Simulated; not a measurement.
# Ti3AlN (Pm-3m): phonons and vibrational spectra

Task: relax Ti3AlN (Pm-3m), then find its harmonic phonons.

Program: an electronic-structure code. Level of theory: DFT PBEsol, scalar-relativistic, plane waves, PAW; PAW set soft_1. Results are calculated unless marked as measured.

Most raw output is cut from this account.

## (1) Set-up

Symmetry: Pm-3m, No. 221, cubic system. The conventional cell has a = 4.117 Å, b = 4.117 Å, c = 4.117 Å, α = 90.00°, β = 90.00°, γ = 90.00°. Ti has 2 N at 2.06 Å nearest. Nearest to Al lie 12 Ti at 2.91 Å. Nearest to N lie 6 Ti at 2.06 Å. Farther neighbours and most contacts between anions are not listed.

Coordinates:

```cif
data_structure
_symmetry_space_group_name_H-M 'Pm-3m'
_symmetry_Int_Tables_number 221
_cell_length_a 4.1170
_cell_length_b 4.1170
_cell_length_c 4.1170
_cell_angle_alpha 90.000
_cell_angle_beta 90.000
_cell_angle_gamma 90.000
_cell_volume 69.78
loop_
_atom_site_label
_atom_site_type_symbol
_atom_site_symmetry_multiplicity
_atom_site_Wyckoff_symbol
_atom_site_fract_x
_atom_site_fract_y
_atom_site_fract_z
_atom_site_occupancy
Ti1 Ti 3 c 0.50000 0.00000 0.50000 1
Al1 Al 1 a 0.00000 0.00000 0.00000 1
N1 N 1 b 0.50000 0.50000 0.50000 1
```

## (2) Relaxation

The cell and atoms are relaxed, since residual forces and stress would shift the frequencies.

input.yaml reads:

```yaml
crystal:
  lattice:
    - [4.1170085867, 0.0, 0.0]
    - [0.0, 4.1170085867, 0.0]
    - [0.0, 0.0, 4.1170085867]
  atoms:
    - { symbol: Ti, position: [0.5, 0.0, 0.5] }
    - { symbol: Ti, position: [0.5, 0.5, 0.0] }
    - { symbol: Ti, position: [0.0, 0.5, 0.5] }
    - { symbol: Al, position: [0.0, 0.0, 0.0] }
    - { symbol: "N", position: [0.5, 0.5, 0.5] }
kpoints:
  mp_grid: { grid: [10, 10, 10] }
hamiltonian:
  xc: pbesol
  pseudopotentials: { kind: paw, paw: { folder: soft_1 }, xc_functional: pbe }
scf:
  occupations: { method: gaussian, width: 0.1 }
output:
  forces: true
  stress: true
  eigenvalues: true
  write_density: true
  write_potential: true
  elf: true
  volumetric_format: npy
relax:
  adjacent_minimum: "off"
  f_tol: 0.005
  max_steps: 80
  cell: { stress_tol: 0.05 }
```

Command:

```
> dft run input.yaml --threads 4 --pin off --max-ram 10240MiB --backend cpu --events-out ev --progress --plain --runs-dir out
```

Run time: 7.9 s. Hardware: 4 threads of Arm Neoverse V1, shared host; peak memory 0.44 GiB; 30 s of CPU time.

Relaxation path:

```csv
step,energy less that of the first step (eV),largest force component (eV/Å),pressure (GPa),volume (Å³)
1,0.0000,0.0000,-3.83,69.78
2,-0.0203,0.0000,0.42,68.04
3,-0.0204,0.0000,-0.02,68.21
4*,-0.0194,0.0000,-0.03,68.21
```

Relaxation steps marked * repeat the geometry before them on a plane-wave basis chosen anew for their cell, so energy and pressure can jump there.

Forces are held to the 48 operations that the run works with; a distortion that breaks them can't arise in this run.

```csv
"conventional cell, symmetrised",before,after,change
a (Å),4.117,4.086,-0.8 %
b (Å),4.117,4.086,-0.8 %
c (Å),4.117,4.086,-0.8 %
volume (Å³/atom),13.96,13.64,-2.3 %
```

Final coordinates:

```
Ti Al N
1.0
     4.08578    0.00000    0.00000
     0.00000    4.08578    0.00000
     0.00000    0.00000    4.08578
Ti Al N
3 1 1
Direct
  0.50000 0.00000 0.50000
  0.50000 0.50000 0.00000
  0.00000 0.50000 0.50000
  0.00000 0.00000 0.00000
  0.50000 0.50000 0.50000
```

This step gave:

| Item | Value |
| --- | --- |
| pressure | -0.03382 GPa |
| volume per atom | 13.64 Å³ |
| gap on the k-mesh | 0 eV |

ELF in the ac plane at fractional y = 0.500, with atoms of Ti and N within 0.2 Å of it. It is the smooth field of the valence electrons, not physical close to the nuclei.

Values, 14 rows by 14 columns, each cell a mean:
```
0.54 0.49 0.29 0.13 0.33 0.66 0.71 0.68 0.73 0.60 0.19 0.15 0.38 0.51
0.39 0.38 0.29 0.15 0.19 0.46 0.66 0.68 0.61 0.39 0.13 0.18 0.34 0.38
0.14 0.16 0.19 0.18 0.13 0.15 0.23 0.26 0.20 0.14 0.15 0.19 0.18 0.15
0.22 0.17 0.12 0.16 0.26 0.31 0.34 0.35 0.33 0.30 0.22 0.15 0.13 0.19
0.65 0.57 0.25 0.14 0.47 0.71 0.77 0.77 0.77 0.67 0.30 0.14 0.39 0.60
0.72 0.73 0.45 0.16 0.54 0.78 0.65 0.55 0.73 0.77 0.33 0.20 0.61 0.73
0.61 0.71 0.54 0.19 0.57 0.76 0.34 0.13 0.55 0.77 0.35 0.26 0.68 0.68
0.67 0.73 0.51 0.18 0.56 0.78 0.51 0.34 0.65 0.77 0.34 0.23 0.66 0.71
0.69 0.64 0.31 0.14 0.49 0.74 0.78 0.76 0.78 0.71 0.31 0.15 0.46 0.66
0.38 0.30 0.14 0.15 0.35 0.49 0.56 0.57 0.54 0.47 0.26 0.13 0.19 0.33
0.12 0.13 0.17 0.18 0.15 0.14 0.18 0.19 0.16 0.14 0.16 0.18 0.15 0.13
0.28 0.29 0.26 0.17 0.14 0.31 0.51 0.54 0.45 0.25 0.12 0.19 0.29 0.29
0.51 0.47 0.29 0.13 0.30 0.64 0.73 0.71 0.73 0.57 0.17 0.16 0.38 0.49
0.58 0.51 0.28 0.12 0.38 0.69 0.67 0.61 0.72 0.65 0.22 0.14 0.39 0.54
```
Columns run along a (4.1 Å), rows up along c (4.1 Å). Atoms in or near the plane, at fractional coordinates: Ti at (0.50, 0.00), Ti at (0.00, 0.50), N at (0.50, 0.50).

Valence density in the ac plane at fractional y = 0.500, with atoms of Ti and N within 0.2 Å of it. It is the smooth field of the valence electrons, not physical close to the nuclei.

Ten even steps from '_' (0 e/Å³) to '@' (11 e/Å³), each cell a mean:
```
__________::##%%++::________
__________..--==::__________
____________________________
____________________________
::..________....__________::
**==..____..::::..______::++
@@##::____..::::::..____==%%
%%**..____..::::::..____--##
--::________......______..::
____________________________
____________________________
____________..::..__________
__________::**##==..________
__________--%%@@**::________
```
Columns run along a (4.1 Å), rows up along c (4.1 Å). Atoms in or near the plane, at fractional coordinates: Ti at (0.50, 0.00), Ti at (0.00, 0.50), N at (0.50, 0.50).

Electrostatic potential energy in the ac plane at fractional y = 0.500, with atoms of Ti and N within 0.2 Å of it. With pseudopotentials it is smooth inside the atoms' cores, unlike the true potential.

Ten even steps from '0' (-30 eV) to '9' (16 eV), each cell a mean:
```
99984100026899
99986310147999
88998754578998
66889887889876
12588854688742
00368510268510
00157300047400
00267400158510
11478743588731
45789877889864
88998765688988
99997421358999
99985100026899
99984100016899
```
Columns run along a (4.1 Å; values clipped at the 3rd and 97th percentile), rows up along c (4.1 Å). Atoms in or near the plane, at fractional coordinates: Ti at (0.50, 0.00), Ti at (0.00, 0.50), N at (0.50, 0.50).

In this step the volume went from 13.96 to 13.64 Å³/atom.

## (3) Tight relaxation

Phonons need a cell at rest on their own settings, so the relaxation is repeated with tight tolerances on forces and stress, using the mesh and the filling of the phonon run that follows.

input.yaml reads:

```yaml
crystal:
  lattice:
    - [4.0857800491, 0.0, 0.0]
    - [0.0, 4.0857800491, 0.0]
    - [0.0, 0.0, 4.0857800491]
  atoms:
    - { symbol: Ti, position: [0.5, 0.0, 0.5] }
    - { symbol: Ti, position: [0.5, 0.5, 0.0] }
    - { symbol: Ti, position: [0.0, 0.5, 0.5] }
    - { symbol: Al, position: [0.0, 0.0, 0.0] }
    - { symbol: "N", position: [0.5, 0.5, 0.5] }
kpoints:
  mp_grid: { grid: [12, 12, 12] }
hamiltonian:
  xc: pbesol
  pseudopotentials: { kind: paw, paw: { folder: soft_1 }, xc_functional: pbe }
scf:
  occupations: { method: methfessel_paxton, width: 0.2 }
output:
  forces: true
  stress: true
  eigenvalues: true
relax:
  adjacent_minimum: "off"
  f_tol: 0.001
  max_steps: 60
  cell: { stress_tol: 0.01 }
```

Elapsed: 8.1 s, on 4 threads; peak memory 0.47 GiB.

Little changed from the start: no atom moved by 0.005 Å and no cell edge by 0.1 %.

Numbers from this step:

```
pressure        : 0.004348 GPa
volume per atom : 13.63 Å³
```

The forces vanish by symmetry and the pressure is 0.004 GPa, within the tolerances set. The cell now holds 13.63 Å³/atom.

## (4) Modes at Γ

The zone centre comes first: it holds the modes that light can see, as far as symmetry allows. No field response is asked, since the mesh shows no gap.

input.yaml, the sections that differ from step 3:

```yaml
crystal:
  lattice:
    - [4.0851116483, 0.0, 0.0]
    - [0.0, 4.0851116483, 0.0]
    - [0.0, 0.0, 4.0851116483]
  atoms:
    - { symbol: Ti, position: [0.5, 0.0, 0.5] }
    - { symbol: Ti, position: [0.5, 0.5, 0.0] }
    - { symbol: Ti, position: [0.0, 0.5, 0.5] }
    - { symbol: Al, position: [0.0, 0.0, 0.0] }
    - { symbol: "N", position: [0.5, 0.5, 0.5] }
output:
  eigenvalues: true
phonons:
  method: dfpt
# kpoints, hamiltonian, scf: as in step 3
# relax: removed
```

It took 98 s on 4 threads; peak memory 2.5 GiB.

This step gave:

```
sum-rule residual before enforcement                    : 3.22e-5 eV/Å²
point group                                             : m-3m
highest optical mode at the zone centre (no LO-TO term) : 656.9 cm⁻¹
lowest optical zone-centre mode                         : 158.3 cm⁻¹
```

Patterns of degenerate modes are one choice out of their space. The modes at Γ (shares of kinetic energy by element, %):

```csv
mode,frequency (cm⁻¹),symmetry,Ti %,Al %,N %
1,0.0,acoustic,78,15,8
2,0.0,acoustic,78,15,8
3,0.0,acoustic,78,15,8
4,158.3,T1u,74,6,20
5,158.3,T1u,74,6,20
6,158.3,T1u,74,6,20
7,266.3,T2u,100,0,0
8,266.3,T2u,100,0,0
9,266.3,T2u,100,0,0
10,276.5,T1u,18,79,3
11,276.5,T1u,18,79,3
12,276.5,T1u,18,79,3
13,656.9,T1u,29,1,70
14,656.9,T1u,29,1,70
15,656.9,T1u,29,1,70
```

Displacements in mode 4 (158.3 cm⁻¹), the largest set to 1:
```
Ti1 -0.58 -0.07  0.00
Ti2 -0.58  0.06  0.00
Ti3  0.65  0.06  0.00
Al4  0.38 -0.04  0.00
N5   1.00 -0.11  0.00
```

Displacements in mode 11 (276.5 cm⁻¹), the largest set to 1:
```
Ti1  0.00 -0.02 -0.07
Ti2  0.00  0.00 -0.35
Ti3 -0.01  0.00 -0.07
Al4  0.04  0.06  1.00
N5  -0.01 -0.01 -0.25
```

Before it was imposed, the acoustic sum rule was missed by 3.2e-5 eV/Å². Small misses are needed for a sound result but don't prove that mesh and cutoff are converged. The lowest optical mode is real, 158 cm⁻¹.

## (5) Response at finite wavevector

Stability and thermal properties need the whole zone. Linear response on a 4×4×4 q mesh gives force constants as far as a supercell of that size would.

Edit input.yaml of step 4 so:

```diff
@@ -22 +22,8 @@
   method: dfpt
+  qmesh: [4, 4, 4]
+  temperatures: { t_max: 1000, t_step: 50 }
+  qpath:
+    path:
+      - [[0.0, 0.0, 0.0], [0.0, 0.5, 0.0], [0.5, 0.5, 0.0], [0.0, 0.0, 0.0], [0.5, 0.5, 0.5], [0.0, 0.5, 0.0]]
+      - [[0.5, 0.5, 0.5], [0.5, 0.5, 0.0]]
+    npoints: 10
```

It took 47 min on 4 threads; peak memory 6.5 GiB; 3 h of CPU time.

This step gave:

```
sum-rule residual before enforcement                    : 1.01e-5 eV/Å²
lowest frequency on the path                            : -108.2 cm⁻¹
highest frequency on the path or at a solved wavevector : 659.3 cm⁻¹
lowest mode on the q mesh (acoustic modes at Γ apart)   : -108.2 cm⁻¹
```

Frequencies (cm⁻¹) solved at each irreducible wavevector; negative means imaginary. Frequencies by wavevector, by row:

```csv
q in reciprocal lattice units,star,mode 1,mode 2,mode 3,mode 4,mode 13,mode 14,mode 15
0 0 0,1,0,0,0,158.3,656.9,656.9,656.9
0 0 0.25,6,73.4,73.4,108.7,189.2,628.1,659.1,659.1
0 0 -0.5,3,144.6,146.8,146.8,161.7,586.9,658.8,658.8
0 0.25 0.25,12,52.2,95,160.2,192.6,627.3,627.9,652.4
0 0.25 -0.5,12,43.9,144.7,160,163,584,629.7,646.9
0 -0.5 -0.5,3,-108.2,153.6,153.6,156.3,588,588,634.4
0.25 0.25 0.25,8,90.7,90.7,177.7,195.5,623.8,623.8,625.3
0.25 0.25 -0.5,12,75.7,119,143.8,185.7,585.4,622.6,625.3
0.25 -0.5 -0.5,6,-17,123,123,196.8,590.4,590.4,620.9
-0.5 -0.5 -0.5,1,89.9,89.9,89.9,206.4,601.4,601.4,601.4
```

Interpolated from a 4×4×4 q mesh. The phonon branches at the labelled points (cm⁻¹):

```csv
point,branch 1,branch 2,branch 3,branch 4,branch 12,branch 13,branch 14,branch 15
Γ,0,0,0,158,276,657,657,657
halfway,73,73,109,189,293,628,659,659
X,145,147,147,162,354,587,659,659
halfway,44,145,160,163,357,584,630,647
M,-108,154,154,156,380,588,588,634
halfway,52,95,160,193,296,627,628,652
Γ,0,0,0,158,276,657,657,657
halfway,91,91,178,196,308,624,624,625
R,90,90,90,206,434,601,601,601
halfway,76,119,144,186,367,585,623,625
X,145,147,147,162,354,587,659,659
jump to R,90,90,90,206,434,601,601,601
halfway,-17,123,123,197,399,590,590,621
M,-108,154,154,156,380,588,588,634
```

Tetrahedra on a 16×16×16 mesh, mean over bins of 10 cm-1. Interpolated from a 4×4×4 q mesh. Table of phonon density of states by wavenumber; read off at these points:

```csv
wavenumber (cm⁻¹),phonon density of states (1/cm⁻¹/cell)
-105,4.1e-4
-85,0.00185
-65,0.00209
-45,0.00175
-25,0.00144
-5,0.00156
15,0.00208
45,0.00738
65,0.0183
85,0.0155
105,0.0192
125,0.0241
145,0.0282
165,0.0430
185,0.0613
195,0.0927
205,0.0635
225,0.0518
245,0.0285
265,0.0315
275,0.129
295,0.0557
315,0.0133
335,0.00833
355,0.0162
375,0.00796
395,0.00282
415,0.00124
435,4.0e-5
455,0
475,0
495,0
515,0
545,0
565,0
585,0.0272
595,0.0425
605,0.0325
625,0.0333
645,0.0458
665,4.0e-5
```

The partial phonon density of states has structure finer than the step of the table below, so its rows give means over 20 cm⁻¹, whole bins alone (the curve runs from -114 to 689 cm⁻¹). Peaks (cm⁻¹: height): Al 274.7: 0.0845; N 193.8: 0.00536, 593.1: 0.0385, 648.7: 0.0347; Ti 193.8: 0.0664, 289.8: 0.0257, 355.5: 0.0141, 648.7: 0.0115.

Phonopy on the run's constants, 13x13x13 mesh, Gaussian sigma 5.7 cm-1. Interpolated from a 4×4×4 q mesh. Partial phonon density of states against wavenumber; means over each step; values in 1/cm⁻¹/cell:

```csv
wavenumber (cm⁻¹),Al,N,Ti
-100,1.1e-6,0,0.00104
-80,9.8e-6,0,0.00211
-60,1.3e-5,0,0.00201
-40,2.7e-5,0,0.00249
-20,2.5e-5,0,0.00141
0,1.2e-5,7.9e-6,1.5e-4
20,1.3e-4,5.6e-5,0.00185
40,4.6e-4,1.7e-4,0.00600
60,9.9e-4,3.1e-4,0.0152
80,9.4e-4,3.6e-4,0.0169
100,7.8e-4,4.3e-4,0.0165
120,6.6e-4,5.5e-4,0.0216
140,7.3e-4,8.8e-4,0.0260
160,0.00166,0.00129,0.0352
180,0.00470,0.00273,0.0444
200,0.00920,0.00490,0.0612
220,0.00575,0.00307,0.0461
240,0.00294,0.00266,0.0272
260,0.0211,0.00166,0.0151
280,0.0716,0.00166,0.0235
300,0.0241,0.00102,0.0224
320,0.00340,7.3e-4,0.00741
340,2.1e-4,8.7e-4,0.00919
360,5.0e-5,6.9e-4,0.0116
380,1.8e-7,3.5e-4,0.00599
400,0,1.4e-4,0.00237
420,0,3.9e-5,9.7e-4
440,0,2.3e-6,1.2e-4
460,0,0,0
480,0,0,0
500,0,0,0
520,0,0,0
540,0,0,0
560,5.5e-7,8.3e-5,1.1e-6
580,8.1e-5,0.0146,3.5e-4
600,1.5e-4,0.0333,0.00243
620,8.8e-5,0.0273,0.00541
640,8.6e-5,0.0329,0.00989
660,5.6e-5,0.0171,0.00596
```

Symmetry leaves 10 wavevectors to solve. The lowest mode among them, the acoustic zeros apart, lies at q = (0, -0.5, -0.5) and is imaginary, 108.2i cm⁻¹, so the energy falls along it.

## (6) Isotope substitution, element N, natural mass 14.007 amu

An isotope changes the mass and not the force constants, so no new electronic calculation is needed; the shifts show which modes move this element.

The same force constants with the mass of N changed from 14.007 to 15.000 u (phonopy, no LO-TO term). Both lists are sorted by frequency; levels can cross, so a row need not hold one and the same mode. Modes under 3 cm⁻¹ are left out. Isotope shifts, by row, the first 40 of 57 rows:

```csv
q,rank,natural mass (cm⁻¹),changed mass (cm⁻¹)
0 0 0,4,158.3,157.2
0 0 0,5,158.3,157.2
0 0 0,6,158.3,157.2
0 0 0,7,266.3,266.3
0 0 0,8,266.3,266.3
0 0 0,9,266.3,266.3
0 0 0,10,276.5,276.2
0 0 0,11,276.5,276.2
0 0 0,12,276.5,276.2
0 0 0,13,656.9,641.6
0 0 0,14,656.9,641.6
0 0 0,15,656.9,641.6
0 0 0.25,1,73.42,73.23
0 0 0.25,2,73.42,73.23
0 0 0.25,3,108.7,108.7
0 0 0.25,4,189.2,187.9
0 0 0.25,5,189.2,187.9
0 0 0.25,6,225.4,225.4
0 0 0.25,7,230,228.7
0 0 0.25,8,238.8,238.8
0 0 0.25,9,238.8,238.8
0 0 0.25,10,273.8,273.7
0 0 0.25,11,273.8,273.7
0 0 0.25,12,293.3,292.7
0 0 0.25,13,628.1,611.7
0 0 0.25,14,659.1,643.1
0 0 0.25,15,659.1,643.1
0 0 -0.5,1,144.6,144.6
0 0 -0.5,2,146.8,146
0 0 -0.5,3,146.8,146
0 0 -0.5,4,161.7,161.7
0 0 -0.5,5,161.7,161.7
0 0 -0.5,6,182.4,182.4
0 0 -0.5,7,202.2,201.5
0 0 -0.5,8,202.2,201.5
0 0 -0.5,9,273.7,273.7
0 0 -0.5,10,273.7,273.7
0 0 -0.5,11,277.6,277.6
0 0 -0.5,12,354.2,354.2
0 0 -0.5,13,586.9,567.2
```

A mode of this element alone would shift by -3.37 %. The highest zone-centre frequency without the field goes from 656.9 to 641.6 cm⁻¹ (-2.3 %). The product of the frequency ratios over all optical modes at Γ is 0.910; the product rule, (m/m′)^(3k/2) (M′/M)^(3/2) with k = 1 such atoms and M the mass of the cell, gives 0.910.

## (7) Another isotope, element Ti, natural mass 47.867 amu

The same for Ti, from 47.87 to 49.94 u.

The same force constants with the mass of Ti changed from 47.867 to 49.945 u (phonopy, no LO-TO term). Both lists are sorted by frequency; levels can cross, so a row need not hold one and the same mode. Modes under 3 cm⁻¹ are left out. Isotope shifts, by row, the first 40 of 57 rows:

```csv
q,rank,natural mass (cm⁻¹),changed mass (cm⁻¹)
0 0 0,4,158.3,155.8
0 0 0,5,158.3,155.8
0 0 0,6,158.3,155.8
0 0 0,7,266.3,260.7
0 0 0,8,266.3,260.7
0 0 0,9,266.3,260.7
0 0 0,10,276.5,275.4
0 0 0,11,276.5,275.4
0 0 0,12,276.5,275.4
0 0 0,13,656.9,652.9
0 0 0,14,656.9,652.9
0 0 0,15,656.9,652.9
0 0 0.25,1,73.42,72.15
0 0 0.25,2,73.42,72.15
0 0 0.25,3,108.7,106.5
0 0 0.25,4,189.2,186
0 0 0.25,5,189.2,186
0 0 0.25,6,225.4,220.7
0 0 0.25,7,230,227.7
0 0 0.25,8,238.8,234
0 0 0.25,9,238.8,234
0 0 0.25,10,273.8,272.9
0 0 0.25,11,273.8,272.9
0 0 0.25,12,293.3,291.1
0 0 0.25,13,628.1,625.4
0 0 0.25,14,659.1,655.4
0 0 0.25,15,659.1,655.4
0 0 -0.5,1,144.6,141.6
0 0 -0.5,2,146.8,144.2
0 0 -0.5,3,146.8,144.2
0 0 -0.5,4,161.7,158.7
0 0 -0.5,5,161.7,158.7
0 0 -0.5,6,182.4,178.6
0 0 -0.5,7,202.2,198.3
0 0 -0.5,8,202.2,198.3
0 0 -0.5,9,273.7,273.1
0 0 -0.5,10,273.7,273.1
0 0 -0.5,11,277.6,277.4
0 0 -0.5,12,354.2,346.9
0 0 -0.5,13,586.9,586.9
```

A mode of this element alone would shift by -2.10 %. The highest zone-centre frequency without the field goes from 656.9 to 652.9 cm⁻¹ (-0.6 %). The product of the frequency ratios over all optical modes at Γ is 0.868; the product rule, (m/m′)^(3k/2) (M′/M)^(3/2) with k = 3 such atoms and M the mass of the cell, gives 0.868.

## (8) Summary of results

| Quantity | Value |
| --- | --- |
| space group after relaxation (within 0.01 Å) | Pm-3m |
| volume per atom | 13.6 Å³ |
| electronic character | no gap on this mesh |
| highest optical mode at the zone centre (no LO-TO term) | 657 cm⁻¹ |
| lowest optical zone-centre mode | 158 cm⁻¹ |
| lowest mode on the q mesh (acoustic modes at Γ apart) | -108 cm⁻¹ |
| highest frequency on the path or at a solved wavevector | 659 cm⁻¹ |
| imaginary modes on the 4×4×4 q mesh | yes |

Modes are clearly imaginary (beyond 10i cm⁻¹) at 2 of the 10 irreducible wavevectors, most at q = (0, -0.5, -0.5) (108.2i cm⁻¹), so this structure is not a minimum of the energy. The optical modes at Γ span 158 to 657 cm⁻¹. The highest mode in this list at Γ, 656.9 cm⁻¹, has its largest share on N (70 % of the kinetic energy). With no gap, or one that is small against the smearing, the frequencies hang on the k mesh and the smearing, most of all near Kohn anomalies. The PAW files were made for PBE and serve the other functionals too. These are harmonic frequencies at zero temperature: anharmonic shifts, linewidths and thermal expansion are left out.

[Logs are printed without paths, hosts, clocks, repeated set-up lines and the standing remarks that a program may print on its own settings, such as how far it seeks lower states.]

[Hosts, paths, dates, database ids (printed as entryN), source tags and the programs' standing remarks are cut or masked in the printed files.]
